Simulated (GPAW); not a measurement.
# GaAs (P6_3mc): G0W0 on several meshes in GPAW

Wanted: mesh dependence and cost of G0W0 for GaAs (P6_3mc).

Method: LDA and many-body steps on it, plane waves, in GPAW 26.7.0.

This is a report of a sequence of runs, with most program output left out.

### 1. The structure

It takes space group P6_3mc (No. 186, hexagonal). The conventional cell has a = 3.994 Å, b = 3.994 Å, c = 6.586 Å, α = 90.00°, β = 90.00°, γ = 120.00°. Nearest to Ga lie 4 As at 2.45 to 2.46 Å. Nearest to As lie 4 Ga at 2.45 to 2.46 Å. Farther neighbours are not listed.

As a file:

```
Ga As
1.0
     3.99359    0.00000    0.00000
    -1.99680    3.45855    0.00000
     0.00000    0.00000    6.58611
Ga As
2 2
Direct
  0.33333 0.66667 0.00000
  0.66667 0.33333 0.50000
  0.33333 0.66667 0.37402
  0.66667 0.33333 0.87402
```

The cell and positions are those that the Materials Project relaxed with its own functionals (PBE, PBE+U or r2SCAN), kept fixed. This is not the form that GaAs usually takes at ambient conditions.

### 2. Empty states on the mesh, 3×3×2 mesh, 594 bands

This step: GPAW 26.7.0; DFT, LDA, plane waves, PAW.

The sums over transitions need many empty states on a uniform mesh; this step solves for them.

run.py

```python
import json
import numpy as np
from gpaw.mpi import world
from gpaw import GPAW

calc = GPAW('gs.gpw').fixed_density(kpts={'size': (3, 3, 2), 'gamma': True},
    parallel={'domain': 1, 'band': 1},
    txt='nscf.txt')
calc.diagonalize_full_hamiltonian(nbands=594)
calc.write('full.gpw', mode='all')
res = {}
kpts = calc.get_ibz_k_points()
res['kpts'] = kpts
res['eigenvalues'] = [calc.get_eigenvalues(kpt=k) for k in range(len(kpts))]
res['n_electrons'] = calc.get_number_of_electrons()

if world.rank == 0:
    with open('result.json', 'w') as f:
        json.dump(res, f, default=lambda x: x.tolist())
```

Command:

```
$ mpirun -n 4 gpaw python run.py
```

The job ended after 24 s (4 MPI ranks of Intel Xeon Platinum 8259CL at 2.50GHz (Skylake/Cascade Lake), shared host; peak memory 1.7 GiB; 96 s of CPU time).

This step gave:

| Property | Result |
| --- | --- |
| gap | 0.3115 eV |
| k of the valence top | 0, 0, 0 |
| k of the conduction bottom | 0, 0, 0 |
| least direct gap | 0.3115 eV |
| k points computed | 6 |
| lowest point of the top converged band, above the valence top | 189.1405 eV |

On this mesh the gap is 0.312 eV.

### 3. 3×3×2

Now the one-shot GW correction: screening in the RPA, then the self-energy of the levels asked for.

This step: G0W0 on LDA, plane waves, PAW.

run.py

```python
import json
import numpy as np
from gpaw.mpi import world
from gpaw.response.g0w0 import G0W0

gw = G0W0('full.gpw',
    filename='gw',
    kpts=[0],
    bands=(6, 10),
    ecut=60,
    nbands=96,
    integrate_gamma='WS',
    ppa=True)
gw.calculate()
res = {mode: {k: v for k, v in r.items() if k != 'sigma_eskwn'}
       for mode, r in gw.all_results.items()}

if world.rank == 0:
    with open('result.json', 'w') as f:
        json.dump(res, f, default=lambda x: x.tolist())
```

Command:

```
$ mpirun -n 4 gpaw python run.py
```

Wall time 15 s (4 MPI ranks); peak memory 1.1 GiB.

This step gave:

- G0W0 gap on the points computed: 1.389 eV
- least direct G0W0 gap on the computed points: 1.389 eV
- Z at the valence top: 0.7887
- Z at the conduction bottom: 0.7960
- starting gap on the mesh: 0.3115 eV
- k of the valence top: 0, 0, 0
- k of the conduction bottom: 0, 0, 0

The gap on the mesh goes from 0.31 eV to 1.39 eV, a correction of +1.08 eV.

### 4. Empty states on the mesh, 6×6×4 mesh, 106 bands

This step: DFT, LDA, plane waves, PAW.

run.py

```python
import json
import numpy as np
from gpaw.mpi import world
from gpaw import GPAW

calc = GPAW('gs.gpw').fixed_density(kpts={'size': (6, 6, 4), 'gamma': True},
    nbands=123,
    convergence={'bands': 106},
    txt='nscf.txt')
calc.write('full.gpw', mode='all')
res = {}
kpts = calc.get_ibz_k_points()
res['kpts'] = kpts
res['eigenvalues'] = [calc.get_eigenvalues(kpt=k) for k in range(len(kpts))]
res['n_electrons'] = calc.get_number_of_electrons()

if world.rank == 0:
    with open('result.json', 'w') as f:
        json.dump(res, f, default=lambda x: x.tolist())
```

Command:

```
$ mpirun -n 4 gpaw python run.py
```

The job ended after 45 s (4 MPI ranks; peak memory 0.83 GiB).

This step gave:

```yaml
gap: 0.3115 eV
k_of_the_valence_top: 0, 0, 0
k_of_the_conduction_bottom: 0, 0, 0
least_direct_gap: 0.3115 eV
k_points_computed: 24
lowest_point_of_the_top_converged_band_above_the_valence_top: 49.65 eV
```

On this mesh the gap is 0.312 eV.

### 5. 6×6×4

This step: G0W0 on LDA, plane waves, PAW.

run.py

```python
import json
import numpy as np
from gpaw.mpi import world
from gpaw.response.g0w0 import G0W0

gw = G0W0('full.gpw',
    filename='gw',
    kpts=[0],
    bands=(6, 10),
    ecut=60,
    nbands=96,
    integrate_gamma='WS',
    ppa=True)
gw.calculate()
res = {mode: {k: v for k, v in r.items() if k != 'sigma_eskwn'}
       for mode, r in gw.all_results.items()}

if world.rank == 0:
    with open('result.json', 'w') as f:
        json.dump(res, f, default=lambda x: x.tolist())
```

Command:

```
$ mpirun -n 4 gpaw python run.py
```

Run time: 2.7 min. Hardware: 4 MPI ranks; peak memory 1.4 GiB; 11 min of CPU time.

This step gave:

```yaml
g0w0_gap_on_the_points_computed: 1.287 eV
least_direct_g0w0_gap_on_the_computed_points: 1.287 eV
z_at_the_valence_top: 0.7838
z_at_the_conduction_bottom: 0.7934
starting_gap_on_the_mesh: 0.3115 eV
k_of_the_valence_top: 0, 0, 0
k_of_the_conduction_bottom: 0, 0, 0
```

Against G0W0 in GPAW (3×3×2 mesh, 96 bands, screening to 60 eV, Godby-Needs plasmon pole), the gap moves by −0.102 eV.

### 6. Side by side

Times are wall times on 4 MPI ranks of Intel Xeon Platinum 8259CL at 2.50GHz (Skylake/Cascade Lake), shared host, good to a factor of about two.

```tsv
run	mesh	bands	screening cutoff (eV)	DFT gap (eV)	gap on the mesh (eV)	direct (eV)	time
3×3×2	3×3×2	96	60	0.312	1.389	1.389	15 s
6×6×4	6×6×4	96	60	0.312	1.287	1.287	2.7 min
```

### 7. Outcome

```json
{
  "3×3×2": "1.389 eV",
  "6×6×4": "1.287 eV",
  "known limits": "not at the basis limit; no spin-orbit coupling; coarse k mesh"
}
```

6×6×4: −0.102 eV against 3×3×2. Bands and cutoff are finite, so the gap is not at the basis limit. The miss can reach some tenths of an eV and take either sign; the mesh is an error of its own. These stock PAW sets were not made for GW; the filled d or f shell of As and Ga lies in the frozen core, which bears on start and correction. In the G0W0 runs levels were corrected at 1 k point alone, so a gap called «on the mesh» is the least over those, and an edge elsewhere would be missed. The 3×3×2 mesh is coarse for this cell, which bears on the long-range parts of exchange and screening. The many-body steps are scalar-relativistic: spin-orbit coupling is not in them.

[Paths, hosts, dates, memory and timing lines, banners, echoed tables and standing remarks are left out of the program output.]

[Logs are printed without paths, hosts, clocks, repeated set-up lines and the standing remarks that a program may print on its own settings, such as how far it seeks lower states.]

[Runs of the session that timed out or met a known fault of the program may be left out.]

[Hosts, paths, dates, database ids (printed as entryN), source tags and the programs' standing remarks are cut or masked in the printed files.]
